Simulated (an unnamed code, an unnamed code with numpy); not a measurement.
# RaF2: band edges against volume, part 3 of 3

Wanted: the band edges of RaF2 over a range of volumes.

unnamed code; DFT PBEsol, scalar-relativistic, plane waves, PAW.

So far, gap (eV): step 3 (effective masses) 5.94; step 6 (V/V0 1.05) 5.78; step 9 (V/V0 1.025) 5.86.

The database entry behind the starting cell is an old determination (1936), so it need not match the best structure at ambient conditions.

### Step 12. Curvature at the band edges, V/V0 0.975

The input, input.yaml:

```yaml
crystal:
  lattice:
    - [0.0, 3.1572424324, 3.1572424324]
    - [3.1572424324, 0.0, 3.1572424324]
    - [3.1572424324, 3.1572424324, 0.0]
  atoms:
    - { symbol: Ra, position: [0.0, 0.0, 0.0] }
    - { symbol: F, position: [0.25, 0.25, 0.25] }
    - { symbol: F, position: [0.75, 0.75, 0.75] }
kpoints:
  mp_grid: { grid: [6, 6, 6] }
hamiltonian:
  xc: pbesol
scf:
  occupations: { method: gaussian, width: 0.01 }
  n_extra_bands: 9
output:
  eigenvalues: true
  eigenstates:
    kpoints:
      - [0.0, 0.0, 0.0]
      - [0.0, 0.004019926, 0.004019926]
      - [0.004019926, 0.0, 0.004019926]
      - [0.004019926, 0.004019926, 0.0]
      - [0.002842517, 0.002842517, 0.005685034]
      - [-0.002842517, 0.002842517, 0.0]
      - [0.002842517, 0.005685034, 0.002842517]
      - [-0.002842517, 0.0, 0.002842517]
      [... 98 more points cut here ...]
checkpoint:
  read: start.run
  write: ck
  compress: false
  write_wavefunctions: false
  write_every: 100000
```

On the command line:

```console
> dft run input.yaml --threads 4 --pin off --max-ram 9216MiB --backend cpu --events-out ev --progress --plain --runs-dir out
```

Numbers of over 12 decimals in the logs are rounded to 6 here.

What it wrote:

```text
[...]
Crystal: 3 atoms, lattice volume = 62.944 Å³
Basis set: ecut = 540 eV, 1807 PW (Γ)
Bands: 26, of which v1, the nominal top of the filled ones, is band 17 counted from 1 (16 counted from 0)
Symmetry: 48 space group operations
[...]
k-points: 16 of 216
[...]
--- Band table (eV; the first three rows and the last of 16) ---
  k-point 0: bands = [... 13 lower, 3.3806, 4.7527, 4.7527, 4.7527, 10.9747, 14.7487, 14.7487, 16.9696, ... 5 higher]
  k-point 1: bands = [... 13 lower, 3.6943, 4.5501, 4.7489, 4.7489, 11.6653, 14.6540, 14.6540, 16.5388, ... 5 higher]
  k-point 2: bands = [... 13 lower, 4.1712, 4.3845, 4.7773, 4.7773, 12.9972, 14.5680, 14.5680, 15.3509, ... 5 higher]
  k-point 15: bands = [... 13 lower, 4.5396, 4.5533, 4.6806, 4.7376, 12.3434, 14.7845, 15.5060, 16.0929, ... 5 higher]
[key lines of the parts left out:]
SCF converged after 3 iterations
Free energy (F): -16792.044483 eV
Fermi energy:    7.949910 eV
```

The job ended after 2.4 s (4 threads of Arm Neoverse V2, shared host; peak memory 0.45 GiB; 9 s of CPU time).

Principal masses from central differences at 0.008 and 0.03 1/Å; none where several bands meet, where no mass tensor could be fitted or where the gap at the point is too small for a parabola. Band extrema:

```
      band     point  k1     k2      k3  valleys in the zone  degeneracy  E - E_VBM (eV)  direct gap there (eV)  m1 (m_e)  m2 (m_e)  m3 (m_e)  DOS mass of one valley (m_e)  conductivity mass (m_e)  non-parabolicity (1/eV)
conduction         Γ   0      0       0                    1           1           6.023                  6.222     0.408     0.408     0.408                         0.408                    0.408                        -
   valence  Γ-K 0.65   0  0.245  -0.245                   12           1               0                  8.099      2.17      3.01      8.03                          3.74                     3.27                        -
```

At V/V0 = 0.975 the gap is 6.02 eV, from Γ–K at 0.65 to Γ, against 5.86 eV (Γ–K at 0.65 to Γ) at 1.025.

### Step 13. Another volume, V/V0 0.95

The next volume of the series.

The cell differs from the one that the last finished run ended in (a 4.465 → 4.427 Å, b 4.465 → 4.427 Å, c 4.465 → 4.427 Å).

The input, input.yaml:

```yaml
crystal:
  lattice:
    - [0.0, 3.1300234708, 3.1300234708]
    - [3.1300234708, 0.0, 3.1300234708]
    - [3.1300234708, 3.1300234708, 0.0]
  atoms:
    - { symbol: Ra, position: [0.0, 0.0, 0.0] }
    - { symbol: F, position: [0.25, 0.25, 0.25] }
    - { symbol: F, position: [0.75, 0.75, 0.75] }
kpoints:
  mp_grid: { grid: [6, 6, 6] }
hamiltonian:
  xc: pbesol
scf:
  occupations: { method: gaussian, width: 0.02 }
output:
  forces: true
  stress: true
  eigenvalues: true
```

What it wrote:

```text
[...]
Crystal: 3 atoms, lattice volume = 61.330 Å³
Basis set: ecut = 540 eV, 1807 PW (Γ), exchange–correlation on 80×80×80 points (8 copies of the dense FFT grid, shifted against one another)
Bands: 21, of which v1, the nominal top of the filled ones, is band 17 counted from 1 (16 counted from 0)
Symmetry: 48 space group operations
[...]
k-points: 16 of 216
[...]
--- Band table (eV; the first three rows and the last of 16) ---
  k-point 0: bands = [... 13 lower, 3.5872, 5.0280, 5.0280, 5.0280, 11.3620, 15.1375, 15.1375, 17.4736]
  k-point 1: bands = [... 13 lower, 3.9241, 4.8197, 5.0286, 5.0286, 12.0690, 15.0414, 15.0414, 17.0247]
  k-point 2: bands = [... 13 lower, 4.4193, 4.6700, 5.0708, 5.0708, 13.4142, 14.9583, 14.9583, 15.7726]
  k-point 15: bands = [... 13 lower, 4.8053, 4.8114, 5.0064, 5.0502, 12.6659, 15.2243, 15.9232, 16.5689]
[key lines of the parts left out:]
SCF converged after 9 iterations
Free energy (F): -16792.032133 eV
Fermi energy:    8.297107 eV
P = ⅓ Tr σ = 2.0491 GPa (20.491 kbar)
```

Elapsed: 0.79 s, on 4 threads; peak memory 0.43 GiB; 2.6 s of CPU time.

The run ends at a pressure of 2.05 GPa.

### Step 14. Bands over the whole zone, V/V0 0.95

input.yaml, the sections that differ from step 13:

```yaml
kpoints:
  mp_grid: { grid: [6, 6, 6] }
  band_path:
    path:
      - [[0.0, 0.0, 0.0], [0.5, 0.0, 0.5], [0.625, 0.25, 0.625]]
      - [[0.375, 0.375, 0.75], [0.0, 0.0, 0.0], [0.5, 0.5, 0.5], [0.5, 0.25, 0.75], [0.5, 0.0, 0.5]]
    npoints: 8
scf:
  occupations: { method: gaussian, width: 0.01 }
  n_extra_bands: 9
output:
  eigenvalues: true
  boltztrap: { nscf_kmesh: [12, 12, 12] }
checkpoint:
  read: start.run
  write: ck
  compress: false
  write_wavefunctions: false
  write_every: 100000
# crystal, hamiltonian: as in step 13
```

What it wrote:

```text
[...]
Crystal: 3 atoms, lattice volume = 61.330 Å³
Basis set: ecut = 540 eV, 1807 PW (Γ)
Bands: 26, of which v1, the nominal top of the filled ones, is band 17 counted from 1 (16 counted from 0)
Symmetry: 48 space group operations
[...]
k-points: 16 of 216
[...]
--- Band table (eV; the first three rows and the last of 16) ---
  k-point 0: bands = [... 13 lower, 3.5873, 5.0281, 5.0281, 5.0281, 11.3620, 15.1375, 15.1375, 17.4736, ... 5 higher]
  k-point 1: bands = [... 13 lower, 3.9242, 4.8198, 5.0287, 5.0287, 12.0691, 15.0415, 15.0415, 17.0247, ... 5 higher]
  k-point 2: bands = [... 13 lower, 4.4194, 4.6701, 5.0709, 5.0709, 13.4142, 14.9584, 14.9584, 15.7727, ... 5 higher]
  k-point 15: bands = [... 13 lower, 4.8054, 4.8115, 5.0065, 5.0503, 12.6659, 15.2244, 15.9232, 16.5689, ... 5 higher]
[key lines of the parts left out:]
SCF converged after 3 iterations
Free energy (F): -16792.032183 eV
Fermi energy:    8.297105 eV
```

Run time: 2.5 s. Hardware: 4 threads; peak memory 0.41 GiB.

The electronic bands at the labelled points (eV, zero at the Fermi level of the run; v1 is the highest filled band, c1 the lowest empty one):

```
    point     v4     v3     v2     v1    c1    c2    c3    c4
        Γ  -4.71  -3.27  -3.27  -3.27  3.06  6.84  6.84  9.18
  halfway  -4.13  -4.11  -3.13  -3.13  4.67  6.22  7.47  7.75
        X  -3.60  -3.46  -3.12  -3.12  4.19  6.45  8.88  9.59
  halfway  -3.52  -3.47  -3.20  -3.15  4.26  6.58  8.28  9.29
        U  -3.51  -3.39  -3.31  -3.20  4.45  6.85  7.54  8.47
jump to K  -3.51  -3.39  -3.31  -3.20  4.45  6.85  7.54  8.47
  halfway  -3.98  -3.86  -3.33  -3.08  4.88  6.51  6.62  8.12
        Γ  -4.71  -3.27  -3.27  -3.27  3.06  6.84  6.84  9.18
  halfway  -4.06  -3.63  -3.25  -3.25  4.45  6.69  6.69  8.17
        L  -3.95  -3.34  -3.18  -3.18  6.13  6.27  6.66  6.66
  halfway  -3.93  -3.39  -3.21  -3.15  4.95  6.77  7.01  7.78
        W  -3.51  -3.37  -3.37  -3.36  4.44  7.35  7.50  7.50
  halfway  -3.53  -3.48  -3.23  -3.20  4.30  6.72  7.94  8.72
        X  -3.60  -3.46  -3.12  -3.12  4.19  6.45  8.88  9.59
```

The electronic bands as a text plot (rows in eV, shown from -4.8 to 6.7 only):

```
    6.4 |  +++++   ++++++     +++++++          +++  ++        +++
    5.9 |                                       ++++
    5.5 |                                      +    ++
    5.0 |                   +++++            ++       +
    4.5 |     +++++     ++++     ++         +          +++++++
    4.0 |    +     +++++                   +                  +++
    3.6 |  ++                      ++    ++
    3.1 |++                          ++++
    2.6 |
    2.1 |
    1.6 |
    1.2 |
    0.7 |
    0.2 |
   -0.3 |
   -0.7 |
   -1.2 |
   -1.7 |
   -2.2 |
   -2.6 |
   -3.1 |********************************************************
   -3.6 |  ***    ************** ****    ********    ************
   -4.1 |     ****         ********        *************
   -4.6 |*****  ************    ******************     **********
         Γ           X  U|K            Γ         L        W     X
```

The path shows an indirect gap of 6.11 eV (valence top between K and Γ, conduction bottom at Γ). The least direct gap is 6.33 eV.

### Step 15. Effective masses, V/V0 0.95

input.yaml, the sections that differ from step 14:

```yaml
kpoints:
  mp_grid: { grid: [6, 6, 6] }
output:
  eigenvalues: true
  eigenstates:
    kpoints:
      - [0.0, 0.0, 0.0]
      - [0.0, 0.00398527, 0.00398527]
      - [0.00398527, 0.0, 0.00398527]
      - [0.00398527, 0.00398527, 0.0]
      - [0.002818011, 0.002818011, 0.005636022]
      - [-0.002818011, 0.002818011, 0.0]
      - [0.002818011, 0.005636022, 0.002818011]
      - [-0.002818011, 0.0, 0.002818011]
      [... 98 more points cut here ...]
# crystal, hamiltonian, scf, checkpoint: as in step 14
```

What it wrote:

```text
[...]
Crystal: 3 atoms, lattice volume = 61.330 Å³
Basis set: ecut = 540 eV, 1807 PW (Γ)
Bands: 26, of which v1, the nominal top of the filled ones, is band 17 counted from 1 (16 counted from 0)
Symmetry: 48 space group operations
[...]
k-points: 16 of 216
[...]
--- Band table (eV; the first three rows and the last of 16) ---
  k-point 0: bands = [... 13 lower, 3.5873, 5.0281, 5.0281, 5.0281, 11.3620, 15.1375, 15.1375, 17.4736, ... 5 higher]
  k-point 1: bands = [... 13 lower, 3.9242, 4.8198, 5.0287, 5.0287, 12.0691, 15.0415, 15.0415, 17.0247, ... 5 higher]
  k-point 2: bands = [... 13 lower, 4.4194, 4.6701, 5.0709, 5.0709, 13.4142, 14.9584, 14.9584, 15.7727, ... 5 higher]
  k-point 15: bands = [... 13 lower, 4.8054, 4.8115, 5.0065, 5.0503, 12.6659, 15.2244, 15.9232, 16.5689, ... 5 higher]
[key lines of the parts left out:]
SCF converged after 3 iterations
Free energy (F): -16792.032183 eV
Fermi energy:    8.297105 eV
```

It took 2.4 s on 4 threads; peak memory 0.45 GiB.

At V/V0 = 0.95 the gap is 6.11 eV, from Γ–K at 0.66 to Γ, against 6.02 eV (Γ–K at 0.65 to Γ) at 0.975.

### Step 16. The series

This step: DFT PBEsol, scalar-relativistic, plane waves, PAW (unnamed code with numpy post-processing).

Series, by row:

```
 V/V0  pressure (GPa)  gap (eV)       VBM  CBM  electron conductivity mass (m_e)  hole conductivity mass (m_e)
 1.05            -3.2     5.777  Γ-K 0.64    Γ                             0.419                          3.75
1.025           -2.16     5.859  Γ-K 0.65    Γ                             0.408                          3.59
    1           -0.96     5.941  Γ-K 0.65    Γ                             0.412                          3.43
0.975            0.43     6.023  Γ-K 0.65    Γ                             0.408                          3.27
 0.95            2.05     6.106  Γ-K 0.66    Γ                             0.404                          3.12
```

Gap against pressure:

```
pressure (GPa)  gap (eV)
         -3.20      5.78
         -2.16      5.86
         -0.96      5.94
          0.43      6.02
          2.05      6.11
```

### Step 17. Outcome

| Quantity | Value |
| --- | --- |
| V/V0, first and last | 1.05 and 0.95 |
| pressure (GPa), first and last | -3.2 and 2.05 |
| gap (eV), first and last | 5.777 and 6.106 |
| VBM, first and last | Γ-K 0.64 and Γ-K 0.66 |
| electron conductivity mass (m_e), first and last | 0.419 and 0.404 |
| hole conductivity mass (m_e), first and last | 3.75 and 3.12 |

In words: A parabola through the 4 points from -2.2 to 2.0 GPa with the conduction minimum at Γ gives a gap of 6.00 eV and a slope of 58 meV/GPa at zero pressure. The gap opens with pressure over the whole range. A real crystal may change phase within this range. Semilocal functionals usually give gaps that are too small, and light masses that are too light along with them. Spin–orbit coupling is left out, which can shift and split bands of the heavier elements. Heavy hole masses rest on level differences of a few meV, which the changing plane-wave count disturbs at this cutoff; they can be off by a quarter.

[Launcher and loader lines and one remark on files are left out of these logs.]

[Logs are printed without paths, hosts, clocks, repeated set-up lines and the standing remarks that a program may print on its own settings, such as how far it seeks lower states.]

[Hosts, paths, dates, database ids (printed as entryN), source tags and the programs' standing remarks are cut or masked in the printed files.]
